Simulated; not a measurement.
# GdCoC2: which magnetic order is lowest, part 2 of 2

A self-consistent run ends on one state, which hangs on the start. Several orders of GdCoC2 are therefore started and their energies compared.

Plane-wave spin-polarised DFT; first run at LDA with U = 3.6 eV on Gd f; each input names its own settings.

So far, largest site moment (μB): step 2 (order 1, typed as ferro ++) 6.95; step 3 (run 2 (antiferro q=(0,1/2,1/2) +−+−)) 6.94; step 4 (run 3 (antiferro q=(1/2,0,1/2) +−+−)) 6.94.

## 5. Order 4, typed as antiferro q=(1/2,1/2,1/2) +−+−

Level of this step: LDA with U = 3.6 eV on Gd f; plane-wave spin-polarised DFT, collinear, default PAW files, self-consistent single point.

The cell is doubled to 8 atoms to hold this order.

This run holds the same structure in another cell (b 3.747 → 5.226 Å, α 78.3 → 50.8°, γ 90.0 → 45.8°).

The input, input.yaml:

```yaml
crystal:
  lattice:
    - [7.28598516, 0.0, 0.0]
    - [3.64299258, 2.241891455, 3.00195004]
    - [3.64299258, -2.241891455, 3.00195004]
  atoms:
    - { symbol: Gd, position: [0.99611528, 0.00388472, 0.00388472], spin: 7.0 }
    - { symbol: Gd, position: [0.49611528, 0.00388472, 0.00388472], spin: -7.0 }
    - { symbol: Co, position: [0.86171588, 0.38828412, 0.38828412], spin: 2.0 }
    - { symbol: Co, position: [0.36171588, 0.38828412, 0.38828412], spin: -2.0 }
    - { symbol: C, position: [0.5535907, 0.84968538, 0.54313322] }
    - { symbol: C, position: [0.0535907, 0.84968538, 0.54313322] }
    - { symbol: C, position: [0.5535907, 0.54313322, 0.84968538] }
    - { symbol: C, position: [0.0535907, 0.54313322, 0.84968538] }
magnetization:
  spin_polarized: true
kpoints:
  mp_grid: { grid: [6, 12, 12] }
hamiltonian:
  xc: lda
  hubbard: { sites: [{ species: Gd, l: f, u_eff: 3.6 }] }
scf:
  occupations: { method: fermi_dirac, width: 0.1 }
  lower_state_search: "off"
checkpoint:
  write: ground.run
  compress: false
  write_wavefunctions: false
  write_every: 100000
```

Run with:

```bash
$ dft run input.yaml --threads 2 --pin off --max-ram 5120MiB --backend cpu --events-out ev --progress --plain --runs-dir out
```

Numbers of over 12 decimals in the logs are rounded to 6 here.

What it wrote:

```text
[...]
Crystal: 8 atoms, lattice volume = 98.070 Å³
Basis set: ecut = 420 eV, 1949 PW (Γ)
Bands: 63, of which v1, the nominal top of the filled ones, is band 43 counted from 1 (42 counted from 0)
Symmetry: 2 space group operations
[...]
k-points: 242 of 864 (time reversal used)
[...]
Starting moments: Σ|m| = 18 μB on 4 of 8 sites
[...]
Free energy (F): -29354.079950 eV
[...]
Internal energy: -29353.973818 eV  (E = F + TS)
E sigma→0 (E₀):  -29354.026884 eV
Entropy (-TS):   -0.106132 eV (-13.266 meV/atom)
Fermi energy:    15.085463 eV
[...]
Occupation matrices written to <dir>
[key lines of the parts left out:]
SCF converged after 19 iterations
Magnetization: 0.0000 μB (43.0000 up, 43.0000 down)
```

Run time: 2.5 min. Hardware: 2 threads of Arm Neoverse V2, shared host; peak memory 2.2 GiB.

The run ends antiferromagnetic, with moments up to 6.94 μB; some typed moments fell under 0.15 μB, 0.708 meV an atom above the first run in free energy.

## 6. Order 5, typed as antiferro q=(1/2,0,0) +−+−

The cell is doubled to 8 atoms to hold this order.

This run holds the same structure in another cell (b 5.226 → 3.747 Å, c 5.226 → 3.747 Å, α 50.8 → 73.5°, β 45.8 → 90.0°, γ 45.8 → 90.0°).

input.yaml, the sections that differ from step 5:

```yaml
crystal:
  lattice:
    - [7.28598516, 0.0, 0.0]
    - [0.0, 2.241891455, 3.00195004]
    - [0.0, -2.241891455, 3.00195004]
  atoms:
    - { symbol: Gd, position: [0.0, 0.00388472, 0.00388472], spin: 7.0 }
    - { symbol: Gd, position: [0.5, 0.00388472, 0.00388472], spin: -7.0 }
    - { symbol: Co, position: [0.25, 0.38828412, 0.38828412], spin: 2.0 }
    - { symbol: Co, position: [0.75, 0.38828412, 0.38828412], spin: -2.0 }
    - { symbol: C, position: [0.25, 0.84968538, 0.54313322] }
    - { symbol: C, position: [0.75, 0.84968538, 0.54313322] }
    - { symbol: C, position: [0.25, 0.54313322, 0.84968538] }
    - { symbol: C, position: [0.75, 0.54313322, 0.84968538] }
# magnetization, kpoints, hamiltonian, scf, checkpoint: as in step 5
```

What it wrote:

```text
[...]
Crystal: 8 atoms, lattice volume = 98.070 Å³
Basis set: ecut = 420 eV, 1949 PW (Γ)
Bands: 63, of which v1, the nominal top of the filled ones, is band 43 counted from 1 (42 counted from 0)
Symmetry: 2 space group operations
[...]
k-points: 242 of 864 (time reversal used)
[...]
Starting moments: Σ|m| = 18 μB on 4 of 8 sites
[...]
Free energy (F): -29354.079413 eV
[...]
Internal energy: -29353.972381 eV  (E = F + TS)
E sigma→0 (E₀):  -29354.025897 eV
Entropy (-TS):   -0.107032 eV (-13.379 meV/atom)
Fermi energy:    15.086727 eV
[...]
Occupation matrices written to <dir>
[key lines of the parts left out:]
SCF converged after 18 iterations
Magnetization: 0.0000 μB (43.0000 up, 43.0000 down)
```

Wall time 2.4 min (2 threads); peak memory 2.2 GiB.

The run ends antiferromagnetic, with moments up to 6.94 μB; some typed moments fell under 0.15 μB, 0.775 meV an atom above the first run in free energy.

## 7. Ranking

Lowest of the starts tried; no proof of the ground state; magnetic atoms are those with over 0.25 μB in the lowest state with moments; «order kept» is no where a typed moment turned over or fell under 0.15 μB. Ranking, by row:

```
                   typed order        final state  order kept  energy over the lowest (meV an atom)  energy (meV a magnetic atom)  largest moment (μB)  net moment (μB a cell)  atoms
                      ferro ++      ferromagnetic          no                                     0                             0                6.948                   7.011      4
  antiferro q=(0,1/2,1/2) +-+-  antiferromagnetic          no                                 0.456                         1.826                6.943                       0      8
  antiferro q=(1/2,0,1/2) +-+-  antiferromagnetic          no                                 0.499                         1.995                6.943                       0      8
antiferro q=(1/2,1/2,1/2) +-+-  antiferromagnetic          no                                 0.708                         2.833                 6.94                       0      8
    antiferro q=(1/2,0,0) +-+-  antiferromagnetic          no                                 0.775                         3.101                6.941                       0      8
```

## 8. What came out

* lowest state found: ferromagnetic (typed ferro ++)
* largest site moment in that state: 6.95 μB
* net moment a cell in that state: 7.01 μB
* next state: antiferromagnetic, 1.83 meV a magnetic atom higher

**Reading.** Of the runs that finished, the ferromagnetic state from the start «ferro ++» lies lowest, with moments up to 6.95 μB, 1.8 meV a magnetic atom below the next, an antiferromagnetic state. The two lowest states lie so close that the mesh, the functional or spin–orbit coupling could swap them.

To bear in mind: Only free energies at a smearing of 0.1 eV are compared; with states at the Fermi level the differences shift at zero width. Only the starts of this study were tried; further patterns, canted and longer-period orders are not in the ranking. The cell is a computed entry of a database, at its computed volume; whether it is the phase that this substance takes at low temperature was not checked, so the results belong to this structure alone. The program's own search for lower states was off in the run that this rests on. The 4f shell is half filled, so it carries no orbital moment to first order.

[Logs and program files are shortened in this print: banners, set-up blocks, solver, clock and traceback lines can be left out without a mark of their own.]

[Logs are printed without paths, hosts, clocks, repeated set-up lines and the standing remarks that a program may print on its own settings, such as how far it seeks lower states.]

[Hosts, paths, dates, database ids (printed as entryN), source tags and the programs' standing remarks are cut or masked in the printed files.]

[Where a cell is said to come from a database of computed structures, the database is the Materials Project.]
